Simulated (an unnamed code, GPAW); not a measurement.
# MoI2O2 (model structure): what the settings do to the optical spectrum

Aim: to see which settings the spectrum of MoI2O2 (model structure) depends on. The structure is a model built here, which may or may not match a known phase. The cell is first relaxed with the unnamed code.

Calculated with GPAW 26.7.0; DFT, PBE, plane-wave PAW (GPAW data sets), scalar-relativistic, RPA, optical limit.

## 1. Set-up

The cell holds 5 atoms: 2 I, 1 Mo and 2 O. Its edges and angles: a = 3.701 Å, b = 3.856 Å, c = 34.355 Å, α = 90.0°, β = 90.0°, γ = 90.0°. All W replaced by Mo in a single layer of WI2O2. Vacuum lies along c. The height across the vacuum is the one that the program set for its solve, not the one typed.

## 2. Relaxation

Spectra hang on bond lengths, so the cell is first brought to its minimum.

This step: DFT, PBE, plane-wave PAW, default files, scalar-relativistic, relaxation (unnamed code).

Input file input.yaml:

```yaml
crystal:
  lattice:
    - [3.70121734, 0.0, 0.0]
    - [0.0, 3.85574741, 0.0]
    - [0.0, 0.0, 21.34500075]
  atoms:
    - { symbol: I, position: [0.0, 0.0, 0.62362897] }
    - { symbol: I, position: [0.0, 0.0, 0.37637103] }
    - { symbol: Mo, position: [0.0, 0.0, 0.5] }
    - { symbol: O, position: [0.5, 0.0, 0.5] }
    - { symbol: O, position: [0.0, 0.5, 0.5] }
  periodic: [true, true, false]
kpoints:
  mp_grid: { grid: [6, 6, 1] }
scf:
  occupations: { method: fermi_dirac, width: 0.05 }
hamiltonian:
  xc: pbe
output:
  forces: true
  stress: true
relax:
  f_tol: 0.02
  max_steps: 50
  cell: {}
```

On the command line:

```console
$ dft run input.yaml --threads 1 --pin off --max-ram 4096MiB --backend cpu --events-out ev --progress --plain --runs-dir out
```

Numbers of over 12 decimals in the logs are rounded to 6 here.

Output:

```text
[...]
cell:  # Å, volume = 496.4918 Å³
    - [3.801484, 0, 0]
    - [0, 3.801574, 0]
    - [0, 0, 34.355442]
  atoms:
    - { symbol: I, position: [-1.518865581512482e-18, 0, 0.390408] }
    - { symbol: I, position: [1.5188655815124823e-18, 0, 0.230891] }
    - { symbol: Mo, position: [0, 0, 0.310649] }
    - { symbol: O, position: [0.500000, 0, 0.310649] }
    - { symbol: O, position: [0, 0.500000, 0.310649] }
[key lines of the parts left out:]
SCF converged after 8 iterations
Free energy (F): -21117.400070 eV
Fermi energy:    -5.261124 eV
P = ½ c Tr σ = 0.0010 N/m
```

It took 1.8 min on 1 thread of Intel Xeon Platinum 8488C (Sapphire Rapids), shared host; peak memory 0.78 GiB.

With the open boundary the program solves in a cell lengthened to 34.4 Å along the normal; volumes below are of that cell.

Relaxation path:

```tsv
step	energy less that of the first step (eV)	largest force component (eV/Å)	volume (Å³)
1	0.0000	1.0153	490.29
2	-0.1281	0.5154	496.25
3	-0.1768	0.1563	495.94
4	-0.1811	0.0002	497.38
5	-0.1818	0.0010	496.22
6*	-0.1848	0.0010	496.22
7	-0.1847	0.0000	496.49
8*	-0.1848	0.0000	496.49
```

Relaxation steps marked * repeat the geometry before them on a plane-wave basis chosen anew for their cell, so energy and pressure can jump there.

The run keeps the 8 symmetry operations that it works with, so distortions that break them were not tested.

```tsv
cell as run	before	after	change
a (Å)	3.701	3.801	+2.7 %
b (Å)	3.856	3.802	-1.4 %
```

The atoms that moved most (Å, along periodic axes as changes of fractional coordinates times the final cell, across vacuum about the mean position):

```tsv
atom	dx	dy	dz	length
I2	0.000	0.000	-0.101	0.101
I1	0.000	0.000	0.101	0.101
```

The relaxed structure:

```xyz
5
Lattice="3.8015 0.0000 0.0000 0.0000 3.8016 0.0000 0.0000 0.0000 34.3554" Properties=species:S:1:pos:R:3
I     0.0000    0.0000   13.4126
I     0.0000    0.0000    7.9324
Mo    0.0000    0.0000   10.6725
O     1.9007    0.0000   10.6725
O     0.0000    1.9008   10.6725
```

## 3. Ground state

The self-consistent density comes first; it also tells whether there is a gap, which decides the occupations and the need for a Drude term.

This step: DFT, PBE, plane-wave PAW (GPAW data sets), scalar-relativistic, ground state (GPAW 26.7.0).

The cell differs from the one that the last finished run ended in (c 34.355 → 21.345 Å).

Input file gs.py:

```python
from ase import Atoms
from ase.dft.bandgap import bandgap
from gpaw import GPAW, PW, FermiDirac

atoms = Atoms(['I', 'I', 'Mo', 'O', 'O'],
              cell=[[3.801528766467, 0.000000000000, 0.000000000000],
                    [0.000000000000, 3.801528766467, 0.000000000000],
                    [0.000000000000, 0.000000000000, 21.345000750000]],
              scaled_positions=[[1.000000000000, 1.000000000000, 0.628373438000],
                                [0.000000000000, 0.000000000000, 0.371626562000],
                                [1.000000000000, 0.000000000000, 0.500000000000],
                                [0.500000000000, 0.000000000000, 0.500000000000],
                                [1.000000000000, 0.500000000000, 0.500000000000]],
              pbc=[True, True, False])
atoms.calc = GPAW(mode=PW(450), xc='PBE', kpts={'size': (6, 6, 1), 'gamma': True},
                  occupations=FermiDirac(0.05), maxiter=150, txt='gs.txt')
print('energy (eV)', atoms.get_potential_energy())
print('Fermi level (eV)', atoms.calc.get_fermi_level())
print('valence electrons', atoms.calc.get_number_of_electrons())
print('gap (eV)', bandgap(atoms.calc, output=None)[0])
print('direct gap (eV)', bandgap(atoms.calc, direct=True, output=None)[0])
atoms.calc.write('gs.gpw')
```

On the command line:

```console
$ OMP_NUM_THREADS=1 python gs.py
```

Output:

```text
__  _  _
 | _ |_)|_||  |
 |__||  | ||/\| - 26.7.0

Versions:
  Python: 3.12.14
  ASE:    3.29.0
  Numpy:  2.5.5
  Scipy:  1.18.1
  Libxc:  7.0.0

Input parameters:
  mode=PW(ecut=450.000000),
  kpts=MonkhorstPack(size=(6, 6, 1), gamma=True),
  maxiter=150,
  occupations=Occupations(name='fermi-dirac', width=0.05, fixmagmom=False),
  xc=XC(name='PBE')

Diagonalizing LCAO Hamiltonian
Converting LCAO to pw mode
[...]
|          0 |       -64.465 |     2.000 |
|        ... |               |           |
|         13 |        -4.128 |     2.000 |
|         14 |        -4.128 |     2.000 |
[...]
|         26 |         3.204 |     0.000 |
|         27 |         3.862 |     0.000 |

No gap
No difference between direct/indirect transitions
vacuum-level: 3.645  # V

--- standard output ---
energy (eV) -28.488006
Fermi level (eV) -1.625803
valence electrons 40.0
gap (eV) 0.0
direct gap (eV) 0.0
[key lines of the parts left out:]
Converged in 12 steps
Free energy:     -28.496132
dipole moment: (25.142724, -25.142655, 0.000194)  # |e|*Ang
```

This step gave:

* energy: -28.49 eV
* Fermi energy: -1.626 eV
* electrons: 40

There are states at the Fermi level within the smearing, so the occupations stay smeared and the carriers get a Drude term.

## 4. Bands for the response

The response needs many more empty bands than the density does.

This step: DFT, PBE, plane-wave PAW (GPAW data sets), scalar-relativistic, bands at fixed density (GPAW 26.7.0).

Input file nscf.py:

```python
from ase.dft.bandgap import bandgap
from gpaw import GPAW, FermiDirac

calc = GPAW('gs.gpw').fixed_density(kpts={'size': (18, 18, 1), 'gamma': True}, nbands=80, convergence={'bands': 74},
                                    occupations=FermiDirac(0.05), txt='nscf.txt')
print('gap (eV)', bandgap(calc, output=None)[0])
print('direct gap (eV)', bandgap(calc, direct=True, output=None)[0])
print('top band over the Fermi level (eV)', min(calc.get_eigenvalues(kpt=k)[73] for k in range(len(calc.get_ibz_k_points()))) - calc.get_fermi_level())
calc.write('full.gpw', mode='all')
```

On the command line:

```console
$ OMP_NUM_THREADS=1 python nscf.py
```

Output:

```text
Diagonalizing LCAO Hamiltonian
Converting LCAO to pw mode
convergence criteria:
- Maximum integral of absolute [eigenst]ate change: 4e-08 eV^2 / valence electron
maximum number of iterations: 150

SCF iterations
|iter     |      energy | eigst |  dens |
|iter:   1||             | +3.45 |       |
|iter:   2||             | +2.16 |       |
|iter:   3||             | +1.27 |       |
[...]
|iter:  18||             | -6.75 |       |
|iter:  19||             | -7.13 |       |
|iter:  20||             | -7.49c|       |
SCF steps: 20
  __  _  _
 | _ |_)|_||  |
 |__||  | ||/\| - 26.7.0

Versions:
  Python: 3.12.14
  ASE:    3.29.0
  Numpy:  2.5.5
  Scipy:  1.18.1
  Libxc:  7.0.0

Input parameters:
  mode=PW(ecut=450.000000),
  convergence={'bands': 74},
  gpts=array([ 20,  20, 105]),
  kpts=MonkhorstPack(size=(18, 18, 1), gamma=True),
  maxiter=150,
  nbands=80,
  occupations=Occupations(name='fermi-dirac', width=0.05, fixmagmom=False),
  parallel={},
  xc=XC(name='PBE')

--- standard output ---
gap (eV) 0.0
direct gap (eV) 0.0
top band over the Fermi level (eV) 18.697393
```

## 5. Dielectric function, RPA

Transitions between filled and empty bands, summed over the zone, give the optical response, so mesh, band count and broadening shape it.

The induced potential is part of this response.

This step: DFT, PBE, plane-wave PAW (GPAW data sets), scalar-relativistic, RPA, optical limit (GPAW 26.7.0).

Input file df.py:

```python
from gpaw.response.df import DielectricFunction

df = DielectricFunction('full.gpw', frequencies={'type': 'nonlinear', 'domega0': 0.03, 'omega2': 8},
                        ecut=80,
                        eta=0.2,
                        nbands=74,
                        truncation='2D',
                        rate=0.05,
                        txt='df.txt')
for direction in ['x', 'y', 'z']:
    df.get_polarizability(xc='RPA', direction=direction, filename=f'df_{direction}.csv')
```

On the command line:

```console
$ OMP_NUM_THREADS=1 python df.py
```

Output:

```text
Using integrator: PointIntegrator
NonLinearFrequencyDescriptor(from 0.000 to 83.625 eV, 524 points)
Nonperiodic BCs:  [False False  True]
Using integrator: PointIntegrator
NonLinearFrequencyDescriptor(from 0.000 to 83.625 eV, 524 points)
Nonperiodic BCs:  [False False  True]
Using integrator: PointIntegrator

Calculating chi0 body with:
    Ground state adapter containing:
    Number of spins: 1
    Number of kpoints: 324
    Number of irreducible kpoints: 55
    Number of completely occupied states: 18
    Number of partially occupied states: 23

[...]
Integral kind: spectral function wings

Calculating drude chi0 with:
    Number of frequency points:524
    Plasma frequency decay rate: 0.05 eV

    Ground state adapter containing:
    Number of spins: 1
    Number of kpoints: 324
    Number of irreducible kpoints: 55
    Number of completely occupied states: 18
    Number of partially occupied states: 23

Symmetries of q_c:
    Direct symmetries (Uq -> q): 16
    Indirect symmetries (TUq -> q): 0
In total 16 allowed symmetries.

55 groups of equivalent kpoints. 83.024691% reduction.

Integral kind: intraband
Plasma frequency:
[[1.32+0.j 0.  +0.j 0.  +0.j]
 [0.  +0.j 1.32+0.j 0.  +0.j]
 [0.  +0.j 0.  +0.j 0.  -0.j]]
```

This step gave:

```
strongest absorbance peak : 1.316 eV
peak absorbance           : 14.97 %
```

The absorbance of the free sheet, E ∥ x or y by photon energy; read off at these points:

```tsv
photon energy (eV)	absorbance of the free sheet, E ∥ x or y (%)
0.50	1.32
1.00	5.36
1.31	14.9
1.50	11.3
2.00	5.42
2.50	3.58
3.00	3.33
3.50	3.37
4.00	3.73
4.50	4.28
5.00	3.42
5.50	4.27
6.00	4.66
6.50	4.19
7.00	5.35
7.50	7.05
8.00	9.47
8.50	10.8
9.00	11.2
9.15	11.6
9.50	11.1
10.00	10.1
10.50	10.1
11.00	8.34
11.50	7.78
12.00	6.57
12.50	6.15
13.00	7.29
13.50	7.77
14.00	8.75
14.50	8.92
15.00	9.72
15.50	8.58
16.00	8.10
16.50	7.52
17.00	7.33
17.50	7.01
18.00	6.79
18.50	7.11
```

## 6. Broadening, 0.3 eV

The broadening is typed; it stands in for lifetimes and for the finite mesh, and it sets peak heights.

Changes to df.py since step 5:

```diff
@@ -4,3 +4,3 @@
                         ecut=80,
-                        eta=0.2,
+                        eta=0.3,
                         nbands=74,
@@ -9,3 +9,3 @@
                         txt='df.txt')
-for direction in ['x', 'y', 'z']:
+for direction in ['x']:
     df.get_polarizability(xc='RPA', direction=direction, filename=f'df_{direction}.csv')
```

On the command line:

```console
$ OMP_NUM_THREADS=1 python df.py
```

Output:

```text
Using integrator: PointIntegrator
NonLinearFrequencyDescriptor(from 0.000 to 83.625 eV, 524 points)
Nonperiodic BCs:  [False False  True]
Using integrator: PointIntegrator
NonLinearFrequencyDescriptor(from 0.000 to 83.625 eV, 524 points)
Nonperiodic BCs:  [False False  True]
Using integrator: PointIntegrator

Calculating chi0 body with:
    Ground state adapter containing:
    Number of spins: 1
    Number of kpoints: 324
    Number of irreducible kpoints: 55
    Number of completely occupied states: 18
    Number of partially occupied states: 23

[...]
Integral kind: spectral function wings

Calculating drude chi0 with:
    Number of frequency points:524
    Plasma frequency decay rate: 0.05 eV

    Ground state adapter containing:
    Number of spins: 1
    Number of kpoints: 324
    Number of irreducible kpoints: 55
    Number of completely occupied states: 18
    Number of partially occupied states: 23

Symmetries of q_c:
    Direct symmetries (Uq -> q): 16
    Indirect symmetries (TUq -> q): 0
In total 16 allowed symmetries.

55 groups of equivalent kpoints. 83.024691% reduction.

Integral kind: intraband
Plasma frequency:
[[1.32+0.j 0.  +0.j 0.  +0.j]
 [0.  +0.j 1.32+0.j 0.  +0.j]
 [0.  +0.j 0.  +0.j 0.  -0.j]]
```

This step gave:

| Property | Result |
| --- | --- |
| strongest absorbance peak | 1.348 eV |
| peak absorbance | 11.54 % |

The runs together. The absorbance of the free sheet by photon energy; read off at these points:

```tsv
photon energy (eV)	base run (%)	broadening, 0.3 eV (%)
0.50	1.32	1.42
1.00	5.36	5.43
1.31	14.9	11.4
1.35	14.8	11.5
1.50	11.3	10.4
2.00	5.42	5.91
2.50	3.58	3.89
3.00	3.33	3.44
3.50	3.37	3.42
4.00	3.73	3.73
4.50	4.28	4.12
5.00	3.42	3.64
5.50	4.27	4.27
6.00	4.66	4.62
6.50	4.19	4.39
7.00	5.35	5.49
7.50	7.05	7.09
8.00	9.47	9.15
8.50	10.8	10.5
9.00	11.2	11.0
9.15	11.6	11.1
9.22	11.6	11.1
9.50	11.1	10.9
10.00	10.1	10.2
10.50	10.1	9.84
11.00	8.34	8.42
11.50	7.78	7.79
12.00	6.57	6.83
12.50	6.15	6.44
13.00	7.29	7.25
13.50	7.77	7.84
14.00	8.75	8.60
14.50	8.92	8.80
15.00	9.72	9.33
15.50	8.58	8.58
16.00	8.10	8.06
16.50	7.52	7.57
17.00	7.33	7.34
17.50	7.01	7.04
18.00	6.79	6.86
18.50	7.11	7.01
```

The strongest peak goes from 1.32 to 1.35 eV.

## 7. Carrier damping, 0.4 eV

The Drude term's damping is changed.

Changes to df.py since step 6:

```diff
@@ -4,6 +4,6 @@
                         ecut=80,
-                        eta=0.3,
+                        eta=0.2,
                         nbands=74,
                         truncation='2D',
-                        rate=0.05,
+                        rate=0.4,
                         txt='df.txt')
```

On the command line:

```console
$ OMP_NUM_THREADS=1 python df.py
```

Output:

```text
Using integrator: PointIntegrator
NonLinearFrequencyDescriptor(from 0.000 to 83.625 eV, 524 points)
Nonperiodic BCs:  [False False  True]
Using integrator: PointIntegrator
NonLinearFrequencyDescriptor(from 0.000 to 83.625 eV, 524 points)
Nonperiodic BCs:  [False False  True]
Using integrator: PointIntegrator

Calculating chi0 body with:
    Ground state adapter containing:
    Number of spins: 1
    Number of kpoints: 324
    Number of irreducible kpoints: 55
    Number of completely occupied states: 18
    Number of partially occupied states: 23

[...]
Integral kind: spectral function wings

Calculating drude chi0 with:
    Number of frequency points:524
    Plasma frequency decay rate: 0.4 eV

    Ground state adapter containing:
    Number of spins: 1
    Number of kpoints: 324
    Number of irreducible kpoints: 55
    Number of completely occupied states: 18
    Number of partially occupied states: 23

Symmetries of q_c:
    Direct symmetries (Uq -> q): 16
    Indirect symmetries (TUq -> q): 0
In total 16 allowed symmetries.

55 groups of equivalent kpoints. 83.024691% reduction.

Integral kind: intraband
Plasma frequency:
[[1.32+0.j 0.  +0.j 0.  +0.j]
 [0.  +0.j 1.32+0.j 0.  +0.j]
 [0.  +0.j 0.  +0.j 0.  -0.j]]
```

Read-outs, printed or worked out from the files:

* strongest absorbance peak: 1.314 eV
* peak absorbance: 15.40 %

The runs together. Table of absorbance of the free sheet by photon energy; read off at these points:

```tsv
photon energy (eV)	base run (%)	carrier damping, 0.4 eV (%)
1.0	5.36	-
1.3	14.9	15.3
2.0	5.42	5.69
3.0	3.33	3.46
4.0	3.73	3.81
5.0	3.42	3.46
6.0	4.66	4.70
7.0	5.35	5.37
8.0	9.47	9.49
9.0	11.2	11.3
9.2	11.6	11.6
10.0	10.1	10.1
11.0	8.34	8.35
12.0	6.57	6.58
13.0	7.29	7.30
14.0	8.75	8.75
15.0	9.72	9.73
16.0	8.10	8.10
17.0	7.33	7.33
18.0	6.79	6.79
```

The strongest peak hardly moves (1.316 to 1.314 eV).

## 8. Fewer bands

The geometry of step 5 again, with the band count changed.

How many empty bands does the window need?

Changes to df.py since step 7:

```diff
@@ -5,5 +5,5 @@
                         eta=0.2,
-                        nbands=74,
+                        nbands=38,
                         truncation='2D',
-                        rate=0.4,
+                        rate=0.05,
                         txt='df.txt')
```

On the command line:

```console
$ OMP_NUM_THREADS=1 python df.py
```

Output:

```text
Using integrator: PointIntegrator
NonLinearFrequencyDescriptor(from 0.000 to 73.623 eV, 511 points)
Nonperiodic BCs:  [False False  True]
Using integrator: PointIntegrator
NonLinearFrequencyDescriptor(from 0.000 to 73.623 eV, 511 points)
Nonperiodic BCs:  [False False  True]
Using integrator: PointIntegrator

Calculating chi0 body with:
    Ground state adapter containing:
    Number of spins: 1
    Number of kpoints: 324
    Number of irreducible kpoints: 55
    Number of completely occupied states: 18
    Number of partially occupied states: 23

[...]
Integral kind: spectral function wings

Calculating drude chi0 with:
    Number of frequency points:511
    Plasma frequency decay rate: 0.05 eV

    Ground state adapter containing:
    Number of spins: 1
    Number of kpoints: 324
    Number of irreducible kpoints: 55
    Number of completely occupied states: 18
    Number of partially occupied states: 23

Symmetries of q_c:
    Direct symmetries (Uq -> q): 16
    Indirect symmetries (TUq -> q): 0
In total 16 allowed symmetries.

55 groups of equivalent kpoints. 83.024691% reduction.

Integral kind: intraband
Plasma frequency:
[[1.32+0.j 0.  +0.j 0.  +0.j]
 [0.  +0.j 1.32+0.j 0.  +0.j]
 [0.  +0.j 0.  +0.j 0.  -0.j]]
```

This step gave:

| Property | Result |
| --- | --- |
| strongest absorbance peak | 1.317 eV |
| peak absorbance | 14.97 % |

The runs together. Table of absorbance of the free sheet by photon energy; read off at these points:

```tsv
photon energy (eV)	base run (%)	fewer bands (%)
1.0	5.36	5.34
1.3	14.9	14.9
2.0	5.42	5.44
3.0	3.33	3.31
4.0	3.73	3.70
5.0	3.42	3.41
6.0	4.66	-
7.0	5.35	-
8.0	9.47	-
9.0	11.2	-
9.2	11.6	-
10.0	10.1	-
11.0	8.34	-
12.0	6.57	-
13.0	7.29	-
14.0	8.75	-
15.0	9.72	-
16.0	8.10	-
17.0	7.33	-
18.0	6.79	-
```

The strongest peak stays at 1.32 eV.

(Continued in part 2 of 2.)

[Machine, clock and banner lines and Python warnings are left out of the logs.]

[Logs are printed without paths, hosts, clocks, repeated set-up lines and the standing remarks that a program may print on its own settings, such as how far it seeks lower states.]

[Hosts, paths, dates, database ids (printed as entryN), source tags and the programs' standing remarks are cut or masked in the printed files.]
